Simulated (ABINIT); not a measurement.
# AlAs (F-43m): G0W0 in ABINIT against the bands in the screening, part 2 of 2

Wanted: the cheapest bands in the screening that holds the gap of AlAs (F-43m).

ABINIT 10.8.3; LDA and many-body steps on it, plane waves. Known limits of the many-body steps: not at the basis limit; exchange with frozen shells missing; no spin-orbit coupling; coarse k mesh.

So far. Step 2 (Screening, 4×4×4 mesh, 17 bands, screening to 106.1 eV): Local fields lower ε∞ by 11 %. On a Γ-centred mesh this coarse the value itself is usually too large, while a short band sum pulls it down. Step 3 (17 bands): The gap on the mesh goes from 1.35 eV to 2.29 eV, a correction of +0.94 eV.

### Step 5. 27 bands

This step: G0W0 on LDA, plane waves, norm-conserving pseudopotentials.

File run.abi:

```
acell 3*1.0 Angstrom
rprim 
  0.000000000000 2.830400000000 2.830400000000
  2.830400000000 0.000000000000 2.830400000000
  2.830400000000 2.830400000000 -0.000000000000
ntypat 2
znucl 13 33
natom 2
typat 1 2
xred 
  0.000000000000 0.000000000000 0.000000000000
  0.250000000000 0.250000000000 0.250000000000
pp_dirpath "pseudos"
pseudos "Al.upf, As.upf"
ecut 34
ngkpt 4 4 4
nshiftk 1
shiftk 0 0 0
kptopt 1
chksymbreak 0
istwfk *1
occopt 1
irdwfk 1
optdriver 4
nband 27
gwcalctyp 0
ecutsigx 34
symsigma 1
nkptgw 2
kptgw 
  0.0000000000 0.0000000000 0.0000000000
  0.5000000000 0.5000000000 0.0000000000
bdgw 
  7 13
  8 11
ecuteps 3.9
irdscr 1
ppmodel 1
indata_prefix "in"
outdata_prefix "out"
tmpdata_prefix "tmp"
```

Launch:

```console
> OMP_NUM_THREADS=1 mpirun -n 4 abinit run.abi > log
```

What it wrote:

```text
.Version 10.8.3 of ABINIT. v10.8.2 released Aug 2026.

 Symmetries : space group F-4 3 m (#216); Bravais cF (face-center cubic)
[... echo of the input left out ...]
== DATASET  1 ==================================================================
-   mpi_nproc: 4, omp_nthreads: 1 (-1 if OMP is not activated)

--- !DatasetInfo
iteration_state: {dtset: 1, }
dimensions: {natom: 2, nkpt: 8, mband: 27, nsppol: 1, nspinor: 1, nspden: 1, mpw: 2914, }
cutoff_energies: {ecut:  34.0, pawecutdg:  -1.0, }
electrons: {nelect:   1.80000000E+01, charge:   0.00000000E+00, occopt:   1.00000000E+00, tsmear:   1.00000000E-02, }

 SIGMA: Calculation of the GW corrections

 Based on a program developped by R.W. Godby, V. Olevano, G. Onida, and L. Reining.
 Incorporated in ABINIT by V. Olevano, G.-M. Rignanese, and M. Torrent.
.Using double precision arithmetic ; gwpc =  8

[... cell and pseudopotentials left out ...]
--------------------------------------------------------------------------------

 ==== K-mesh for the wavefunctions ====
 Number of points in the irreducible wedge :     8
[... list of points left out ...]
 Together with 24 symmetry operations and time-reversal symmetry
 yields    64 points in the full Brillouin Zone.

 ==== Q-mesh for screening function ====
 Number of points in the irreducible wedge :     8
[... list of points left out ...]
 Together with 24 symmetry operations and time-reversal symmetry
 yields    64 points in the full Brillouin Zone.

 vcoul_init : cutoff-mode = AUXILIARY_FUNCTION
 q-points for optical limit:   1
     1)      0.000010    0.000020    0.000030
 setmesh: FFT mesh size selected  =    40x   40x   40
          total number of points  =        64000

 Number of electrons calculated from density =   18.0000; Expected =   18.0000
[...]
number of omega for Sigma on real axis              0
 max omega for Sigma on real axis  [eV]           0.00
 zcut for avoiding poles [eV]                     0.10

 EPSILON^-1 parameters (SCR file):
 dimension of the eps^-1 matrix on file            113
 dimension of the eps^-1 matrix used               113
 number of plane-waves for wavefunctions          2891
 number of bands                                    27
 number of q-points in IBZ                           8
 number of frequencies                               2
 number of real frequencies                          1
 number of imag frequencies                          1

 matrix elements of self-energy operator (all in [eV])

 Perturbative Calculation

--- !SelfEnergy_ee
iteration_state: {dtset: 1, }
kpoint     : [   0.000,    0.000,    0.000, ]
spin       : 1
KS_gap     :    1.835
QP_gap     :    2.868
Delta_QP_KS:    1.034
data: !SigmaeeData |
     Band     E0 <VxcDFT>   SigX SigC(E0)      Z dSigC/dE  Sig(E)    E-E0       E
        7   3.709 -12.770 -15.317   2.225   0.787  -0.270 -13.023  -0.253   3.456
        8   3.709 -12.770 -15.317   2.225   0.787  -0.270 -13.023  -0.253   3.456
        9   3.709 -12.770 -15.317   2.225   0.787  -0.270 -13.023  -0.253   3.456
[...]
--- !SelfEnergy_ee
iteration_state: {dtset: 1, }
kpoint     : [   0.500,    0.500,    0.000, ]
spin       : 1
KS_gap     :    3.523
QP_gap     :    4.505
Delta_QP_KS:    0.981
data: !SigmaeeData |
     Band     E0 <VxcDFT>   SigX SigC(E0)      Z dSigC/dE  Sig(E)    E-E0       E
[...]
10   5.060  -8.534  -4.576  -3.248   0.803  -0.245  -7.963   0.570   5.630
       11   5.922  -9.156  -5.076  -3.195   0.801  -0.248  -8.446   0.710   6.632

== END DATASET(S) ==============================================================
================================================================================

 -outvars: echo values of variables after computation  --------
           etotal      0.0000000000E+00
            nband          27
             nkpt           8
          spgroup         216
 [... the other variables as echoed above ...]

 Calculation completed.
```

Wall time 3.4 s (4 MPI ranks of Arm Neoverse V1, shared host); peak memory 0.49 GiB; 13 s of CPU time.

Numbers from this step:

```
G0W0 gap on the points computed              : 2.174 eV
starting gap on the mesh                     : 1.351 eV
k of the valence top                         : 0, 0, 0
k of the conduction bottom                   : 0.5, 0.5, 0
Z at the valence top                         : 0.787
Z at the conduction bottom                   : 0.803
least direct G0W0 gap on the computed points : 2.868 eV
```

Against the run before, the gap moves by −0.114 eV.

### Step 6. Screening, 4×4×4 mesh, 52 bands, screening to 106.1 eV

This step: RPA screening on LDA, plane waves, norm-conserving pseudopotentials.

Edit run.abi of step 5 so:

```diff
@@ -23,17 +23,8 @@
 irdwfk 1
-optdriver 4
-nband 27
-gwcalctyp 0
-ecutsigx 34
-symsigma 1
-nkptgw 2
-kptgw 
-  0.0000000000 0.0000000000 0.0000000000
-  0.5000000000 0.5000000000 0.0000000000
-bdgw 
-  7 13
-  8 11
+optdriver 3
+nband 52
 ecuteps 3.9
-irdscr 1
-ppmodel 1
+inclvkb 2
+awtr 1
+symchi 1
 indata_prefix "in"
```

What it wrote:

```text
.Version 10.8.3 of ABINIT. v10.8.2 released Aug 2026.

 Symmetries : space group F-4 3 m (#216); Bravais cF (face-center cubic)
[... echo of the input left out ...]
== DATASET  1 ==================================================================
-   mpi_nproc: 4, omp_nthreads: 1 (-1 if OMP is not activated)

--- !DatasetInfo
iteration_state: {dtset: 1, }
dimensions: {natom: 2, nkpt: 8, mband: 52, nsppol: 1, nspinor: 1, nspden: 1, mpw: 2914, }
cutoff_energies: {ecut:  34.0, pawecutdg:  -1.0, }
[...]
--------------------------------------------------------------------------------
[... chi0 elements left out ...]
 For q-point:  0.000010 0.000020 0.000030
  dielectric constant =  15.7823
  dielectric constant without local fields =  17.6797

  Average fulfillment of the sum rule on Im[epsilon] for q-point    1 :     45.18  [%]
[... wings left out ...]
  q-point number  2        q = ( 0.250000, 0.000000, 0.000000) [r.l.u.]
--------------------------------------------------------------------------------
[... chi0 elements left out ...]
  Average fulfillment of the sum rule on Im[epsilon] for q-point    2 :     54.47  [%]

 [... 6 further q-points ...]
```

It took 8.8 s on 4 MPI ranks; peak memory 0.51 GiB.

Numbers from this step:

```yaml
eps_infinity_with_local_fields_on_this_mesh_along_the_program_s_q_direction: 15.78
the_same_without_local_fields: 17.68
plasma_frequency: 23.39 eV
plane_waves_in_the_screening_matrix: 113
```

### Step 7. 52 bands

This step: G0W0 on LDA, plane waves, norm-conserving pseudopotentials.

Edit run.abi of step 6 so:

```diff
@@ -23,8 +23,17 @@
 irdwfk 1
-optdriver 3
-nband 52
+optdriver 4
+nband 27
+gwcalctyp 0
+ecutsigx 34
+symsigma 1
+nkptgw 2
+kptgw 
+  0.0000000000 0.0000000000 0.0000000000
+  0.5000000000 0.5000000000 0.0000000000
+bdgw 
+  7 13
+  8 11
 ecuteps 3.9
-inclvkb 2
-awtr 1
-symchi 1
+irdscr 1
+ppmodel 1
 indata_prefix "in"
```

What it wrote:

```text
.Version 10.8.3 of ABINIT. v10.8.2 released Aug 2026.

 Symmetries : space group F-4 3 m (#216); Bravais cF (face-center cubic)
[... echo of the input left out ...]
== DATASET  1 ==================================================================
-   mpi_nproc: 4, omp_nthreads: 1 (-1 if OMP is not activated)

--- !DatasetInfo
iteration_state: {dtset: 1, }
dimensions: {natom: 2, nkpt: 8, mband: 27, nsppol: 1, nspinor: 1, nspden: 1, mpw: 2914, }
cutoff_energies: {ecut:  34.0, pawecutdg:  -1.0, }
[...]
Band     E0 <VxcDFT>   SigX SigC(E0)      Z dSigC/dE  Sig(E)    E-E0       E
[...]
10   5.060  -8.534  -4.576  -3.329   0.804  -0.244  -8.028   0.505   5.565
       11   5.922  -9.156  -5.076  -3.279   0.801  -0.248  -8.513   0.643   6.564

== END DATASET(S) ==============================================================
================================================================================

 -outvars: echo values of variables after computation  --------
           etotal      0.0000000000E+00
            nband          27
             nkpt           8
          spgroup         216
 [... the other variables as echoed above ...]

 Calculation completed.
```

It took 3.4 s on 4 MPI ranks; peak memory 0.49 GiB; 13 s of CPU time.

Numbers from this step:

- G0W0 gap on the points computed: 2.122 eV
- starting gap on the mesh: 1.351 eV
- k of the valence top: 0, 0, 0
- k of the conduction bottom: 0.5, 0.5, 0
- least direct G0W0 gap on the computed points: 2.839 eV

Against the run before, the gap moves by −0.052 eV.

### Step 8. Side by side

Times are wall times on 4 MPI ranks of Arm Neoverse V1, shared host, good to a factor of about two. A run's time includes the screening step that it read.

```csv
run,mesh,bands,screening cutoff (eV),DFT gap (eV),gap on the mesh (eV),direct (eV),ε∞ used,time
17 bands,4×4×4,27,106.1,1.351,2.288,2.970,15.64,7 s
27 bands,4×4×4,27,106.1,1.351,2.174,2.868,15.72,8.7 s
52 bands,4×4×4,27,106.1,1.351,2.122,2.839,15.78,12 s
```

### Step 9. Summary of results

| Property | Result |
| --- | --- |
| 17 bands | 2.288 eV |
| 27 bands | 2.174 eV |
| 52 bands | 2.122 eV |
| known limits | not at the basis limit; exchange with frozen shells missing; no spin-orbit coupling; coarse k mesh |

In words: The setting moved: bands in the screening. From 17 bands to 52 bands the gap moves by −0.17 eV. The last step still moves it by −0.052 eV. Bands and screening cutoff are coupled, so a series along one setting does not show full convergence. Bands and cutoff are finite, so the gap is not at the basis limit. The miss can reach some tenths of an eV and take either sign; the mesh is an error of its own. In the G0W0 runs levels were corrected at 2 k points alone, so a gap called «on the mesh» is the least over those, and an edge elsewhere would be missed. The 4×4×4 mesh is coarse for this cell, which bears on the long-range parts of exchange and screening. The norm-conserving file of at least one element keeps a d shell over frozen s and p shells of the same row. Exchange with those shells is missing from the self-energy, an error of 0.3 to 0.9 eV in cases checked, whose sign depends on which edge lies on those atoms. The many-body steps are scalar-relativistic: spin-orbit coupling is not in them.

[Paths, hosts, dates, memory and timing lines, banners, echoed tables and standing remarks are left out of the program output.]

[Logs are printed without paths, hosts, clocks, repeated set-up lines and the standing remarks that a program may print on its own settings, such as how far it seeks lower states.]

[Runs of the session that timed out or met a known fault of the program may be left out.]

[Hosts, paths, dates, database ids (printed as entryN), source tags and the programs' standing remarks are cut or masked in the printed files.]

[G0W0 gaps are taken among the corrected bands and points alone; a level outside them can change the order at an edge.]

[Where the unnamed code stands beside ABINIT at settings called matched, ABINIT's density can come from a denser mesh and the files from another edition; pairs whose starting gaps differed by over 0.03 eV were left out, so agreement reads better than it is.]
